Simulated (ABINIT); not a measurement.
# A GW chain in ABINIT: CaF2 (Fluorite)

Wanted: ground state, empty states, screening and self-energy for CaF2 (Fluorite).

Main program and level: ABINIT 10.8.3; PBE and many-body steps on it, plane waves.

### 1. Set-up

Symmetry: Fm-3m, No. 225, cubic system. The conventional cell has a = 5.462 Å, b = 5.462 Å, c = 5.462 Å, α = 90.00°, β = 90.00°, γ = 90.00°. Nearest to Ca lie 8 F at 2.37 Å. Nearest to F lie 4 Ca at 2.37 Å. Farther neighbours and most contacts between anions are not listed.

The cell and positions come from the Crystallography Open Database and are kept as given unless a step says otherwise.

### 2. Ground state

This step: ABINIT 10.8.3; DFT, PBE, plane waves, norm-conserving pseudopotentials.

The ground-state density comes first.

run.abi reads:

```
acell 3*1.0 Angstrom
rprim 
  0.000000000000 2.731000000000 2.731000000000
  2.731000000000 0.000000000000 2.731000000000
  2.731000000000 2.731000000000 -0.000000000000
ntypat 2
znucl 20 9
natom 3
typat 1 2 2
xred 
  0.000000000000 0.000000000000 0.000000000000
  0.250000000000 0.250000000000 0.250000000000
  0.750000000000 0.750000000000 0.750000000000
pp_dirpath "pseudos"
pseudos "Ca.upf, F.upf"
ecut 36
ngkpt 6 6 6
nshiftk 1
shiftk 0 0 0
kptopt 1
chksymbreak 0
nband 17
occopt 1
tolvrs 1e-10
nstep 60
prtwf 0
optforces 0
optstress 0
indata_prefix "in"
outdata_prefix "out"
tmpdata_prefix "tmp"
```

The run is started by

```bash
$ OMP_NUM_THREADS=1 mpirun -n 4 abinit run.abi > log
```

Numbers of over 12 decimals in the logs are rounded to 6 here.

The program printed:

```text
.Version 10.8.3 of ABINIT. v10.8.2 released Aug 2026.

 Symmetries : space group Fm -3 m (#225); Bravais cF (face-center cubic)
================================================================================
 Values of the parameters that define the memory need of the present run
     intxc =       0    ionmov =       0      iscf =       7    lmnmax =       6
     lnmax =       6     mgfft =      40  mpssoang =       3    mqgrid =    3001
     natom =       3  nloc_mem =       1    nspden =       1   nspinor =       1
    nsppol =       1      nsym =      48    n1xccc =    2501    ntypat =       2
    occopt =       1   xclevel =       2
-    mband =          17        mffmem =           1         mkmem =           4
       mpw =        2858          nfft =       64000          nkpt =          16
================================================================================
  Rough estimation (10% accuracy) of disk space for files :
================================================================================

--------------------------------------------------------------------------------
------------- Echo of variables that govern the present computation ------------
--------------------------------------------------------------------------------
 -outvars: echo values of preprocessed input variables --------
            acell      1.8897261259E+00  1.8897261259E+00  1.8897261259E+00 Bohr

      chksymbreak           0
             ecut      3.60000000E+01 Hartree
-          fftalg         312

              ixc     -101130
              kpt      0.00000000E+00  0.00000000E+00  0.00000000E+00
                       1.66666667E-01  0.00000000E+00  0.00000000E+00
                       3.33333333E-01  0.00000000E+00  0.00000000E+00
                       5.00000000E-01  0.00000000E+00  0.00000000E+00
                       1.66666667E-01  1.66666667E-01  0.00000000E+00
                       3.33333333E-01  1.66666667E-01  0.00000000E+00
                       5.00000000E-01  1.66666667E-01  0.00000000E+00
                      -3.33333333E-01  1.66666667E-01  0.00000000E+00
                      -1.66666667E-01  1.66666667E-01  0.00000000E+00
   [... 5 further rows ...]
                      -3.33333333E-01  3.33333333E-01  1.66666667E-01
                      -3.33333333E-01  5.00000000E-01  1.66666667E-01
         kptrlatt        6    0    0      0    6    0      0    0    6
          kptrlen      4.37911969E+01
P           mkmem           4
            natom           3
            nband          17
            ngfft          40      40      40
             nkpt          16
            nstep          60
             nsym          48
           ntypat           2
              occ      2.000000  2.000000  2.000000  2.000000  2.000000  2.000000
                       2.000000  2.000000  2.000000  2.000000  2.000000  2.000000
                       0.000000  0.000000  0.000000  0.000000  0.000000
        optforces           0
        optstress           0
            prtwf           0
            rprim      0.0000000000E+00  2.7310000000E+00  2.7310000000E+00
[...]
spgroup         225

           tolvrs      1.00000000E-10

             xred      0.0000000000E+00  0.0000000000E+00  0.0000000000E+00
[...]
znucl       20.00000    9.00000

================================================================================

 chkinp: Checking input parameters for consistency.

================================================================================
== DATASET  1 ==================================================================
-   mpi_nproc: 4, omp_nthreads: 1 (-1 if OMP is not activated)

--- !DatasetInfo
iteration_state: {dtset: 1, }
dimensions: {natom: 3, nkpt: 16, mband: 17, nsppol: 1, nspinor: 1, nspden: 1, mpw: 2858, }
cutoff_energies: {ecut:  36.0, pawecutdg:  -1.0, }
electrons: {nelect:   2.40000000E+01, charge:   0.00000000E+00, occopt:   1.00000000E+00, tsmear:   1.00000000E-02, }

 Real(R)+Recip(G) space primitive vectors, cartesian coordinates (Bohr,Bohr^-1):
 R(1)=  0.0000000  5.1608420  5.1608420  G(1)= -0.0968834  0.0968834  0.0968834
 R(2)=  5.1608420  0.0000000  5.1608420  G(2)=  0.0968834 -0.0968834  0.0968834
 R(3)=  5.1608420  5.1608420  0.0000000  G(3)=  0.0968834  0.0968834 -0.0968834
 Unit cell volume ucvol=  2.7491073E+02 bohr^3
 Angles (23,13,12)=  6.00000000E+01  6.00000000E+01  6.00000000E+01 degrees

 getcut: wavevector=  0.0000  0.0000  0.0000  ngfft=  40  40  40
         ecut(hartree)=     36.000   => boxcut(ratio)=   2.02912

--- Pseudopotential description ------------------------------------------------
- Ca Generated using ONCVPSP code by D. R. Hamann
- 20.00000  10.00000  171031                  znucl, zion, pspdat
12 -101130 2 -1 1766                          pspcod,pspxc,lmax,lloc,mmax
     nproj     2     2     2
  pspatm : epsatm=   12.33471919
         --- l  ekb(1:nproj) -->
[...]
pspatm: atomic psp has been read  and splines computed

- F Generated using ONCVPSP code by D. R. Hamann
-  9.00000   7.00000  171031                  znucl, zion, pspdat
12 -101130 2 -1 832                           pspcod,pspxc,lmax,lloc,mmax
     nproj     2     2     1
  pspatm : epsatm=    4.87625608
         --- l  ekb(1:nproj) -->
[...]
2   -2.441503
 pspatm: atomic psp has been read  and splines computed

   5.30093553E+02                                ecore*ucvol(ha*bohr**3)
--------------------------------------------------------------------------------

_setup2: Arith. and geom. avg. npw (full set) are    2834.199    2834.169

================================================================================

--- !BeginCycle
iteration_state: {dtset: 1, }
solver: {iscf: 7, nstep: 60, nline: 4, wfoptalg: 0, }
tolerances: {tolvrs: 1.00E-10, }

     iter   Etot(hartree)      deltaE(h)  residm     vres2
 ETOT  1  -88.154865761031    -8.815E+01 8.809E-02 2.741E+02
 ETOT  2  -88.178871974641    -2.401E-02 5.204E-02 3.053E+02
 ETOT  3  -88.283308138808    -1.044E-01 4.889E-03 5.949E+00
 ETOT  4  -88.284721903224    -1.414E-03 2.727E-03 1.712E-01
 ETOT  5  -88.284735409524    -1.351E-05 2.334E-03 1.300E-02
 ETOT  6  -88.284736052255    -6.427E-07 5.783E-03 3.836E-04
 ETOT  7  -88.284736062088    -9.832E-09 1.897E-03 4.369E-06
 ETOT  8  -88.284736063206    -1.118E-09 3.032E-03 6.264E-08
 ETOT  9  -88.284736063219    -1.265E-11 6.302E-04 3.478E-09
 ETOT 10  -88.284736063216     3.126E-12 8.414E-04 4.482E-11

 At SCF step   10       vres2   =  4.48E-11 < tolvrs=  1.00E-10 =>converged.

--- !ResultsGS
iteration_state: {dtset: 1, }
comment   : Summary of ground state results
lattice_vectors:
- [  0.0000000,   5.1608420,   5.1608420, ]
- [  5.1608420,   0.0000000,   5.1608420, ]
- [  5.1608420,   5.1608420,  -0.0000000, ]
lattice_lengths: [   7.29853,    7.29853,    7.29853, ]
lattice_angles: [ 60.000,  60.000,  60.000, ] # degrees, (23, 13, 12)
lattice_volume:   2.7491073E+02
convergence: {deltae:  3.126E-12, res2:  4.482E-11, residm:  8.414E-04, diffor:  0.000E+00, }
etotal    :  -8.82847361E+01
entropy   :   0.00000000E+00
fermie    :   4.44485800E-02
cartesian_stress_tensor: null
pressure_GPa: null
xred      :
- [  0.0000E+00,   0.0000E+00,   0.0000E+00, Ca]
- [  2.5000E-01,   2.5000E-01,   2.5000E-01,  F]
- [  7.5000E-01,   7.5000E-01,   7.5000E-01,  F]
cartesian_forces: null
force_length_stats: {min: null, max: null, mean: null, }

 Integrated electronic density in atomic spheres:
 ------------------------------------------------
 Atom  Sphere_radius  Integrated_density
[...]
2        2.00000          7.07180361
    3        2.00000          7.07180361
================================================================================

 ----iterations are completed or convergence reached----

 Mean square residual over all n,k,spin=   73.289E-07; max=  84.140E-05
 reduced coordinates (array xred) for    3 atoms
       0.000000000000      0.000000000000      0.000000000000
       0.250000000000      0.250000000000      0.250000000000
       0.750000000000      0.750000000000      0.750000000000
 rms dE/dt=  0.0000E+00; max dE/dt=  0.0000E+00; dE/dt below (all hartree)
    1       0.000000000000      0.000000000000      0.000000000000
    2       0.000000000000      0.000000000000      0.000000000000
    3       0.000000000000      0.000000000000      0.000000000000

 cartesian coordinates (angstrom) at end:
    1      0.000000     0.000000     0.000000
    2      1.365500     1.365500     1.365500
    3      4.096500     4.096500     4.096500
 length scales=  1.889726125908  1.889726125908  1.889726125908 bohr
              =  1.000000000000  1.000000000000  1.000000000000 angstroms
 prteigrs : about to open file out_EIG
 Fermi (or HOMO) energy (hartree) =   0.04445   Average Vxc (hartree)=  -0.35627
 Eigenvalues (hartree) for nkpt=  16  k points:
 kpt#   1, nband= 17, wtk=  0.00463, kpt=  0.0000  0.0000  0.0000 (reduced coord)
  -1.27968   -0.68522   -0.65691   -0.57890   -0.57890   -0.57890   -0.03237   -0.03237
  -0.03237    0.03516    0.03516    0.03516    0.31390    0.38217    0.38217    0.45720
   0.45720
 prteigrs : prtvol=0 or 1, do not print more k-points.

--- !EnergyTerms
iteration_state     : {dtset: 1, }
comment             : Components of total free energy in Hartree
kinetic             :  4.57674087367182E+01
hartree             :  2.24567023832732E+01
xc                  : -1.85392509793916E+01
Ewald energy        : -6.00259886384456E+01
psp_core            :  1.92823882838467E+00
local_psp           : -7.79686075591101E+01
non_local_psp       : -1.90323883464445E+00
total_energy        : -8.82847360632157E+01
total_energy_eV     : -2.40235005264065E+03
band_energy         : -8.70401713979716E+00

== END DATASET(S) ==============================================================
================================================================================

 -outvars: echo values of variables after computation  --------
           etotal     -8.8284736063E+01
            nband          17
             nkpt          16
          spgroup         225
 [... the other variables as echoed above ...]

 Calculation completed.
```

It took 9.6 s on 4 MPI ranks of Arm Neoverse V1, shared host; peak memory 0.29 GiB; 38 s of CPU time.

Numbers from this step:

```yaml
total_energy: -2402.3501 eV
gap: 7.332 eV
k_of_the_valence_top: 0.5, 0.5, 0
k_of_the_conduction_bottom: 0, 0, 0
least_direct_gap: 7.585 eV
```

The gap is indirect, with the least direct gap 0.25 eV higher.

[end of part 1 of 3]

[Paths, hosts, dates, memory and timing lines, banners, echoed tables and standing remarks are left out of the program output.]

[Logs are printed without paths, hosts, clocks, repeated set-up lines and the standing remarks that a program may print on its own settings, such as how far it seeks lower states.]

[Runs of the session that timed out or met a known fault of the program may be left out.]

[Hosts, paths, dates, database ids (printed as entryN), source tags and the programs' standing remarks are cut or masked in the printed files.]

[G0W0 gaps are taken among the corrected bands and points alone; a level outside them can change the order at an edge.]

[Where the unnamed code stands beside ABINIT at settings called matched, ABINIT's density can come from a denser mesh and the files from another edition; pairs whose starting gaps differed by over 0.03 eV were left out, so agreement reads better than it is.]
